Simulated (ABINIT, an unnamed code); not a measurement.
# Quasiparticle gap of BAs (F-43m) in ABINIT, part 3 of 3

Wanted: ground state, empty states, screening and self-energy for BAs (F-43m).

ABINIT 10.8.3.22 (patched build); LDA and many-body steps on it, plane waves. Known limits of the many-body steps: not at the basis limit; exchange with frozen shells missing; no spin-orbit coupling; coarse k mesh.

So far. Step 3 (Bands along the symmetry lines): The gap is 1.158 eV, as in the run before at this level. Step 4 (Empty states on the mesh, 4×4×4 mesh, 37 bands): On this mesh the gap is 1.352 eV. The earlier step found 1.158 eV, so this mesh misses an edge.

## Step 5: Screening, 4×4×4 mesh, 33 bands, screening to 119.7 eV

The RPA dielectric matrix is built and inverted for each q.

This step: RPA screening on LDA, plane waves, norm-conserving pseudopotentials.

run.abi reads:

```
acell 3*1.0 Angstrom
rprim 
  -0.000000000000 2.388500000000 2.388500000000
  2.388500000000 -0.000000000000 2.388500000000
  2.388500000000 2.388500000000 -0.000000000000
ntypat 2
znucl 5 33
natom 2
typat 1 2
xred 
  0.000000000000 0.000000000000 0.000000000000
  0.250000000000 0.250000000000 0.250000000000
pp_dirpath "pseudos"
pseudos "B.upf, As.upf"
ecut 34
ngkpt 4 4 4
nshiftk 1
shiftk 0 0 0
kptopt 1
chksymbreak 0
istwfk *1
occopt 1
irdwfk 1
optdriver 3
nband 33
ecuteps 4.4
inclvkb 2
awtr 1
symchi 1
indata_prefix "in"
outdata_prefix "out"
tmpdata_prefix "tmp"
```

Run with:

```bash
$ abinit run.abi > log
```

Numbers of over 12 decimals in the logs are rounded to 6 here.

What it wrote:

```text
.Version 10.8.3.22 of ABINIT. v10.8.2 released Aug 2026.

 Symmetries : space group F-4 3 m (#216); Bravais cF (face-center cubic)
[... echo of the input left out ...]
== DATASET  1 ==================================================================
-   mpi_nproc: 1, omp_nthreads: -1 (-1 if OMP is not activated)

--- !DatasetInfo
iteration_state: {dtset: 1, }
dimensions: {natom: 2, nkpt: 8, mband: 33, nsppol: 1, nspinor: 1, nspden: 1, mpw: 1807, }
cutoff_energies: {ecut:  34.0, pawecutdg:  -1.0, }
electrons: {nelect:   1.80000000E+01, charge:   0.00000000E+00, occopt:   1.00000000E+00, tsmear:   1.00000000E-02, }

 SCREENING: Calculation of the susceptibility and dielectric matrices

 Based on a program developped by R.W. Godby, V. Olevano, G. Onida, and L. Reining.
 Incorporated in ABINIT by V. Olevano, G.-M. Rignanese, and M. Torrent.
.Using double precision arithmetic ; gwpc =  8

[... cell and pseudopotentials left out ...]
--------------------------------------------------------------------------------

 ==== K-mesh for the wavefunctions ====
 Number of points in the irreducible wedge :     8
[... list of points left out ...]
 Together with 24 symmetry operations and time-reversal symmetry
 yields    64 points in the full Brillouin Zone.

 ==== Q-mesh for the screening function ====
 Number of points in the irreducible wedge :     8
[... list of points left out ...]
 Together with 24 symmetry operations and time-reversal symmetry
 yields    64 points in the full Brillouin Zone.

 setmesh: FFT mesh size selected  =    24x   24x   24
          total number of points  =        13824

 vcoul_init : cutoff-mode = AUXILIARY_FUNCTION
 q-points for optical limit:   1
     1)      0.000010    0.000020    0.000030

- screening: taking advantage of time-reversal symmetry
- Maximum band index for partially occupied states nbvw = 9
- Remaining bands to be divided among processors   nbcw = 24
- Number of bands treated by each node ~24

 Number of electrons calculated from density =   18.0000; Expected =   18.0000
 average of density, n =  0.097875
 r_s =    1.3461
 omega_plasma =   30.1780 [eV]

 calculating chi0 at frequencies [eV] :
  1    0.000000E+00    0.000000E+00
  2    0.000000E+00    3.017802E+01

--------------------------------------------------------------------------------
  q-point number  1        q = ( 0.000000, 0.000000, 0.000000) [r.l.u.]
--------------------------------------------------------------------------------
[... chi0 elements left out ...]
 For q-point:  0.000010 0.000020 0.000030
  dielectric constant =  14.1032
  dielectric constant without local fields =  15.4550

  Average fulfillment of the sum rule on Im[epsilon] for q-point    1 :     36.25  [%]
[... wings left out ...]
  q-point number  2        q = ( 0.250000, 0.000000, 0.000000) [r.l.u.]
--------------------------------------------------------------------------------
[... chi0 elements left out ...]
  Average fulfillment of the sum rule on Im[epsilon] for q-point    2 :     50.74  [%]

 [... 6 further q-points ...]
```

Numbers from this step:

```yaml
eps_infinity_with_local_fields_on_this_mesh_along_the_program_s_q_direction: 14.10
the_same_without_local_fields: 15.46
plasma_frequency: 30.18 eV
plane_waves_in_the_screening_matrix: 65
```

Local fields lower ε∞ by 9 %. On a Γ-centred mesh this coarse the value itself is usually too large, while a short band sum pulls it down.

## Step 6: Self-energy, 4×4×4 mesh, 33 bands, screening to 119.7 eV

The self-energy is evaluated for the states that the input lists, and the levels follow from it, in one-shot runs by the linearised quasiparticle equation.

This step: G0W0 on LDA, plane waves, norm-conserving pseudopotentials.

run.abi: that of step 5 with these lines changed.

```diff
@@ -23,8 +23,17 @@
 irdwfk 1
-optdriver 3
+optdriver 4
 nband 33
+gwcalctyp 0
+ecutsigx 34
+symsigma 1
+nkptgw 2
+kptgw 
+  0.0000000000 0.0000000000 0.0000000000
+  0.5000000000 0.5000000000 0.0000000000
+bdgw 
+  7 12
+  8 11
 ecuteps 4.4
-inclvkb 2
-awtr 1
-symchi 1
+irdscr 1
+ppmodel 1
 indata_prefix "in"
```

Run with:

```bash
$ abinit run.abi > log
```

What it wrote:

```text
.Version 10.8.3.22 of ABINIT. v10.8.2 released Aug 2026.

 Symmetries : space group F-4 3 m (#216); Bravais cF (face-center cubic)
[... echo of the input left out ...]
== DATASET  1 ==================================================================
-   mpi_nproc: 1, omp_nthreads: -1 (-1 if OMP is not activated)

--- !DatasetInfo
iteration_state: {dtset: 1, }
dimensions: {natom: 2, nkpt: 8, mband: 33, nsppol: 1, nspinor: 1, nspden: 1, mpw: 1807, }
cutoff_energies: {ecut:  34.0, pawecutdg:  -1.0, }
electrons: {nelect:   1.80000000E+01, charge:   0.00000000E+00, occopt:   1.00000000E+00, tsmear:   1.00000000E-02, }

 SIGMA: Calculation of the GW corrections

 Based on a program developped by R.W. Godby, V. Olevano, G. Onida, and L. Reining.
 Incorporated in ABINIT by V. Olevano, G.-M. Rignanese, and M. Torrent.
.Using double precision arithmetic ; gwpc =  8

[... cell and pseudopotentials left out ...]
--------------------------------------------------------------------------------

 ==== K-mesh for the wavefunctions ====
 Number of points in the irreducible wedge :     8
[... list of points left out ...]
 Together with 24 symmetry operations and time-reversal symmetry
 yields    64 points in the full Brillouin Zone.

 ==== Q-mesh for screening function ====
 Number of points in the irreducible wedge :     8
[... list of points left out ...]
 Together with 24 symmetry operations and time-reversal symmetry
 yields    64 points in the full Brillouin Zone.

 vcoul_init : cutoff-mode = AUXILIARY_FUNCTION
 q-points for optical limit:   1
     1)      0.000010    0.000020    0.000030
 setmesh: FFT mesh size selected  =    36x   36x   36
          total number of points  =        46656

 Number of electrons calculated from density =   18.0000; Expected =   18.0000
 average of density, n =  0.097875
 r_s =    1.3461
 omega_plasma =   30.1780 [eV]

 === KS Band Gaps ===
  >>>> For spin  1
   Minimum direct gap =   3.2646 [eV], located at k-point      :   0.0000  0.0000  0.0000
   Fundamental gap    =   1.3515 [eV], Top of valence bands at :   0.0000  0.0000  0.0000
                                       Bottom of conduction at :   0.5000  0.5000  0.0000
 SIGMA fundamental parameters:
 PLASMON POLE MODEL  1
 number of plane-waves for SigmaX                 1807
 number of plane-waves for SigmaC and W             65
 number of plane-waves for wavefunctions          1807
 number of bands                                    33
 number of independent spin polarizations            1
 number of spinorial components                      1
 number of k-points in IBZ                           8
 number of q-points in IBZ                           8
 number of symmetry operations                      24
 number of k-points in BZ                           64
 number of q-points in BZ                           64
 number of frequencies for dSigma/dE                 9
 frequency step for dSigma/dE [eV]                0.25
 number of omega for Sigma on real axis              0
 max omega for Sigma on real axis  [eV]           0.00
 zcut for avoiding poles [eV]                     0.10

 EPSILON^-1 parameters (SCR file):
 dimension of the eps^-1 matrix on file             65
 dimension of the eps^-1 matrix used                65
 number of plane-waves for wavefunctions          1807
 number of bands                                    33
 number of q-points in IBZ                           8
 number of frequencies                               2
 number of real frequencies                          1
 number of imag frequencies                          1

 matrix elements of self-energy operator (all in [eV])

 Perturbative Calculation

--- !SelfEnergy_ee
iteration_state: {dtset: 1, }
kpoint     : [   0.000,    0.000,    0.000, ]
spin       : 1
KS_gap     :    3.265
QP_gap     :    4.091
Delta_QP_KS:    0.826
data: !SigmaeeData |
     Band     E0 <VxcDFT>   SigX SigC(E0)      Z dSigC/dE  Sig(E)    E-E0       E
        7   6.440 -13.886 -15.788   1.725   0.807  -0.239 -14.029  -0.144   6.297
        8   6.440 -13.886 -15.788   1.725   0.807  -0.239 -14.029  -0.144   6.297
        9   6.440 -13.886 -15.788   1.725   0.807  -0.239 -14.029  -0.144   6.297
       10   9.705 -12.825  -8.273  -3.709   0.810  -0.235 -12.143   0.683  10.388
       11   9.705 -12.825  -8.273  -3.709   0.810  -0.235 -12.143   0.683  10.388
       12   9.705 -12.825  -8.273  -3.709   0.810  -0.235 -12.143   0.683  10.388

--- !SelfEnergy_ee
iteration_state: {dtset: 1, }
kpoint     : [   0.500,    0.500,    0.000, ]
spin       : 1
KS_gap     :    5.421
QP_gap     :    6.639
Delta_QP_KS:    1.218
data: !SigmaeeData |
     Band     E0 <VxcDFT>   SigX SigC(E0)      Z dSigC/dE  Sig(E)    E-E0       E
        8   2.371 -12.908 -16.448   2.937   0.788  -0.268 -13.384  -0.476   1.896
        9   2.371 -12.908 -16.448   2.937   0.788  -0.268 -13.384  -0.476   1.896
       10   7.792 -11.361  -6.620  -3.835   0.820  -0.219 -10.618   0.743   8.535
       11   7.889 -11.104  -6.492  -3.805   0.817  -0.224 -10.445   0.659   8.548

== END DATASET(S) ==============================================================
================================================================================

 -outvars: echo values of variables after computation  --------
           etotal      0.0000000000E+00
            nband          33
             nkpt           8
          spgroup         216
 [... the other variables as echoed above ...]

 Calculation completed.
```

This step gave:

| Property | Result |
| --- | --- |
| G0W0 gap on the points computed | 2.238 eV |
| starting gap on the mesh | 1.352 eV |
| k of the valence top | 0, 0, 0 |
| k of the conduction bottom | 0.5, 0.5, 0 |
| Z at the valence top | 0.807 |
| Z at the conduction bottom | 0.82 |
| least direct G0W0 gap on the computed points | 4.091 eV |

The gap on the mesh goes from 1.35 eV to 2.24 eV, a correction of +0.89 eV. The start differs from the 1.16 eV found before because the two sample other k points.

Limits: finite bands, cutoff and mesh; exchange with frozen shells missing; no spin-orbit coupling; coarse k mesh. v1 is the top filled band, c1 the lowest empty one. Levels before and after the correction, in eV, zero at the valence-band top of each column:

|  | conduction bottom | valence top |
| --- | --- | --- |
| Kohn-Sham | 1.35 | 0.00 |
| G0W0 | 2.24 | 0.00 |

|  | level | energy (eV) |
| --- | --- | --- |
| Kohn-Sham | Γ v3-v1 | 0.000 |
| Kohn-Sham | Γ c1-c3 | 3.265 |
| Kohn-Sham | (0.5 0.5 0) v2-v1 | -4.069 |
| Kohn-Sham | (0.5 0.5 0) c1 | 1.352 |
| Kohn-Sham | (0.5 0.5 0) c2 | 1.449 |
| G0W0 | Γ v3-v1 | 0.000 |
| G0W0 | Γ c1-c3 | 4.091 |
| G0W0 | (0.5 0.5 0) v2-v1 | -4.401 |
| G0W0 | (0.5 0.5 0) c1 | 2.238 |
| G0W0 | (0.5 0.5 0) c2 | 2.251 |

## Step 8: Outcome

```
LDA gap                              : 1.16 eV, indirect
G0W0 gap on the mesh                 : 2.24 eV
G0W0 gap over the zone (rigid shift) : 2.04 eV
GW settings                          : 4×4×4 mesh, 33 bands, screening to 119.7 eV, Godby-Needs plasmon pole
known limits                         : not at the basis limit; exchange with frozen shells missing; no spin-orbit coupling; coarse k mesh
```

G0W0 moves the gap on the mesh from 1.35 eV to 2.24 eV (+0.89 eV), with Z of 0.81 and 0.82 at the edges. The mesh misses the band edges by 0.19 eV in all; a rigid shift gives 2.04 eV for the zone. Local fields lower the RPA ε∞ on this mesh from 15.46 to 14.10; a Γ-centred mesh this coarse tends to raise both, most where the direct gap is narrow, while a short band sum lowers them. Only 2 of the mesh's irreducible points were corrected, so a valley elsewhere could overtake. Against experiment, by G0W0@LDA: the direct gap of 4.09 eV lies −0.03 eV from the measured 4.12 eV (direct, 300 K, 2019); the gap of 2.04 eV lies +0.02 eV from the measured 2.02 eV (indirect, 300 K, 2019); the gap of 2.04 eV lies +0.22 eV from the measured 1.82 eV (indirect, 300 K, 2019). An exciton line or allowed optical edge lies below the quasiparticle gap by the binding energy; a forbidden edge can push the onset above it. The calculation has static nuclei and no excitons; a measured gap holds zero-point and thermal motion, which mostly lowers it. Bands and cutoff are finite, so the gap is not at the basis limit. The miss can reach some tenths of an eV and take either sign; the mesh is an error of its own. In the G0W0 run levels were corrected at 2 k points alone, so a gap called «on the mesh» is the least over those, and an edge elsewhere would be missed. A denser mesh or path gives a starting gap of 1.16 eV: the GW mesh misses a band edge, so its gaps are not the fundamental one. The 4×4×4 mesh is coarse for this cell, which bears on the long-range parts of exchange and screening. The norm-conserving file of at least one element keeps a d shell over frozen s and p shells of the same row. Exchange with those shells is missing from the self-energy, an error of 0.3 to 0.9 eV in cases checked, whose sign depends on which edge lies on those atoms. The many-body steps are scalar-relativistic: spin-orbit coupling is not in them.

[Paths, hosts, dates, memory and timing lines, banners, echoed tables and standing remarks are left out of the program output.]

[Logs are printed without paths, hosts, clocks, repeated set-up lines and the standing remarks that a program may print on its own settings, such as how far it seeks lower states.]

[Runs of the session that timed out or met a known fault of the program may be left out.]

[Hosts, paths, dates, database ids (printed as entryN), source tags and the programs' standing remarks are cut or masked in the printed files.]

[G0W0 gaps are taken among the corrected bands and points alone; a level outside them can change the order at an edge.]

[Where the unnamed code stands beside ABINIT at settings called matched, ABINIT's density can come from a denser mesh and the files from another edition; pairs whose starting gaps differed by over 0.03 eV were left out, so agreement reads better than it is.]
